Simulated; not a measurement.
## Predicting a coupling of KMnF3 from a short series in U

How does one exchange coupling of KMnF3 follow the Hubbard U? One row of the series is withheld as a test of the fit.

Calculated with an electronic-structure code; PBEsol with U = 4 eV on Mn d; plane-wave spin-polarised DFT, collinear, PAW, exchange couplings from one run's states; PAW set soft_1.

## Step 1: The starting structure

Symmetry: Pm-3m, No. 221, cubic system. Conventional cell: a = 4.189 Å, b = 4.189 Å, c = 4.189 Å, α = 90.00°, β = 90.00°, γ = 90.00°. Nearest to K lie 12 F at 2.96 Å. Nearest to Mn lie 6 F at 2.09 Å. Nearest to F lie 2 Mn at 2.09 Å and 4 K at 2.96 Å. Farther neighbours and most contacts between anions are not listed.

As a file:

```cif
data_structure
_symmetry_space_group_name_H-M 'Pm-3m'
_symmetry_Int_Tables_number 221
_cell_length_a 4.1893
_cell_length_b 4.1893
_cell_length_c 4.1893
_cell_angle_alpha 90.000
_cell_angle_beta 90.000
_cell_angle_gamma 90.000
_cell_volume 73.52
loop_
_atom_site_label
_atom_site_type_symbol
_atom_site_symmetry_multiplicity
_atom_site_Wyckoff_symbol
_atom_site_fract_x
_atom_site_fract_y
_atom_site_fract_z
_atom_site_occupancy
K1 K 1 b 0.50000 0.50000 0.50000 1
Mn1 Mn 1 a 0.00000 0.00000 0.00000 1
F1 F 3 d 0.50000 0.00000 0.00000 1
```

## Step 2: The reference run

File input.yaml:

```yaml
crystal:
  lattice:
    - [8.3786, 0.0, 0.0]
    - [4.1893, 4.1893, 0.0]
    - [4.1893, 0.0, 4.1893]
  atoms:
    - { symbol: K, position: [0.75, 0.5, 0.5] }
    - { symbol: K, position: [0.25, 0.5, 0.5] }
    - { symbol: Mn, position: [0.0, 0.0, 0.0], spin: 4.2 }
    - { symbol: Mn, position: [0.5, 0.0, 0.0], spin: -4.2 }
    - { symbol: F, position: [0.25, 0.0, 0.0] }
    - { symbol: F, position: [0.75, 0.0, 0.0] }
    - { symbol: F, position: [0.75, 0.5, 0.0] }
    - { symbol: F, position: [0.25, 0.5, 0.0] }
    - { symbol: F, position: [0.75, 0.0, 0.5] }
    - { symbol: F, position: [0.25, 0.0, 0.5] }
magnetization:
  spin_polarized: true
kpoints:
  mp_grid: { grid: [3, 6, 6] }
  band_path:
    path:
      - [0.0, 0.0, 0.0]
      - [0.0, 0.5, 0.0]
      - [0.25, 0.625, 0.25]
      - [0.75, 0.75, 0.375]
      - [0.0, 0.0, 0.0]
      - [0.5, 0.5, 0.5]
      - [0.5, 0.75, 0.25]
    npoints: 11
hamiltonian:
  xc: pbesol
  hubbard:
    sites: [{ species: Mn, l: d, u_eff: 4.0, starting_ns: occupation_matrices }]
  pseudopotentials: { kind: paw, paw: { folder: soft_1 }, xc_functional: pbe }
scf:
  occupations: { method: fermi_dirac, width: 0.05 }
  lower_state_search: "off"
output:
  write_bands: true
  eigenstates:
    nscf_kmesh: { grid: [3, 6, 6] }
    top_band: c90
    exchange_couplings: { magnetic: [{ species: Mn }] }
checkpoint:
  read: ground.run
```

Started as:

```bash
dft run input.yaml --threads 4 --pin off --max-ram 8192MiB --backend cpu --events-out ev --progress --plain --runs-dir out
```

Numbers of over 12 decimals in the logs are rounded to 6 here.

The log of the run:

```text
[...]
k-point 1 ↑: bands = [... 41 lower, 3.3121, 3.3121, 4.7052, 4.7214, 9.1829, 10.9017, 10.9017, 10.9131, ... 11 higher]
  k-point 2 ↑: bands = [... 41 lower, 3.4739, 3.4739, 4.5466, 4.7068, 10.1818, 10.9307, 10.9363, 10.9363, ... 11 higher]
  k-point 9 ↓: bands = [... 41 lower, 3.4042, 3.4326, 4.6931, 4.7765, 10.7162, 10.9177, 10.9271, 10.9365, ... 11 higher]
Occupation matrices written to <dir>
[key lines of the parts left out:]
SCF converged after 13 iterations
Magnetization: 0.0000 μB (45.0000 up, 45.0000 down)
Free energy (F): -15579.470726 eV
Fermi energy:    6.873964 eV
```

Elapsed: 84 s, on 4 threads of Arm Neoverse V1, shared host; peak memory 1.4 GiB.

The state is antiferromagnetic, the couplings are taken by the formula for constrained moments, and E = −Σ J_ij e_i·e_j over ordered pairs of unit vectors. The series follows the Mn–Mn pairs at 4.19 Å that are the strongest in this run. The other runs read the same saved state with another U_eff and converge it again.

## Step 3: The series

| U (eV) | J (meV) | mean-field temperature (K) | largest moment (μB) | cheapest rotation on the mesh | gap |
| --- | --- | --- | --- | --- | --- |
| 0 | -6.574 | 305 | 4.09 | not negative | open |
| 2 | ? | ? | ? | ? | ? |
| 3 | -3.208 | 147 | 4.17 | not negative | open |
| 4 | -2.549 | 116 | 4.19 | not negative | open |
| 5 | -2.023 | 92.0 | 4.20 | not negative | open |
| 6 | -1.599 | 72.5 | 4.21 | not negative | open |

The cheapest rotation is the lowest energy of a small turn of the moments; a negative one marks a state that is not the lowest by its couplings. Wanted: J at U = 2 eV.

## Step 4: The fit

As a first guess: antiferromagnetic exchange by virtual hops, direct or through an anion, goes as t²/(U + Δ) in its simplest form, with a hopping t and an offset Δ that U does not change. Then 1/|J| is a straight line in U: 1/|J| = a + b U.

| x = U | y = 1/\|J\| | x − x̄ | y − ȳ | fit |
| --- | --- | --- | --- | --- |
| 0 | 0.1521 | -3.6 | -0.243 | 0.1209 |
| 3 | 0.3117 | -0.600 | -0.0834 | 0.3495 |
| 4 | 0.3923 | 0.400 | -0.00286 | 0.4256 |
| 5 | 0.4943 | 1.4 | 0.0991 | 0.5018 |
| 6 | 0.6254 | 2.4 | 0.230 | 0.5780 |

With x̄ = 3.6 and ȳ = 0.3952, least squares gives b = Σ(x − x̄)(y − ȳ)/Σ(x − x̄)² = 0.07619 and a = ȳ − b x̄ = 0.1209. At x = 2 the line gives y = 0.2733, so J = -3.66 meV.

## Step 5: Summary of results

```yaml
j_predicted_by_the_fit: -3.66 meV
j_of_the_withheld_run: -4.04 meV
mean_field_temperature_of_the_withheld_run: 186 K
largest_moment_of_the_withheld_run: 4.15 μB
its_cheapest_rotation_and_gap: not negative, open
```

**Reading.** The fit predicts -3.66 meV, and the withheld run gave -4.04 meV: a miss of 9.5 %. The line holds the rows used within 26 % of J, so this law does not describe the series. No offset Δ is read from this fit.

**Limits.** Leaving out the upper third of the empty bands moves the rigid couplings by up to 4.6 % in these runs, a measure of how firm the rows are. Temperatures are mean-field values for classical spins, which lie above the model's own transition. Against total energies, these couplings put the other orders at 9.8 meV («antiferro q=(0,1/2,1/2) +−», self-consistent 8.8), 20 meV («antiferro q=(0,0,1/2) +−», self-consistent 19) and 31 meV («ferro +», self-consistent 29) a magnetic atom above «antiferro q=(1/2,1/2,1/2) +−» (free energies at a smearing of 0.05 eV; pairs out to 10.3 Å, the last 1 Å of which moves the sums by up to 0.0054 meV; q in fractions of the reciprocal vectors of the smallest cell). The cell is a database entry; whether it is the phase that this substance takes at low temperature was not checked, so the results belong to this structure alone. The program's own search for lower states was off in the run that this rests on.

[Logs and program files are shortened in this print: banners, set-up blocks, solver, clock and traceback lines can be left out without a mark of their own.]

[Logs are printed without paths, hosts, clocks, repeated set-up lines and the standing remarks that a program may print on its own settings, such as how far it seeks lower states.]

[Hosts, paths, dates, database ids (printed as entryN), source tags and the programs' standing remarks are cut or masked in the printed files.]

[Where a cell is said to come from a database of computed structures, the database is the Materials Project.]
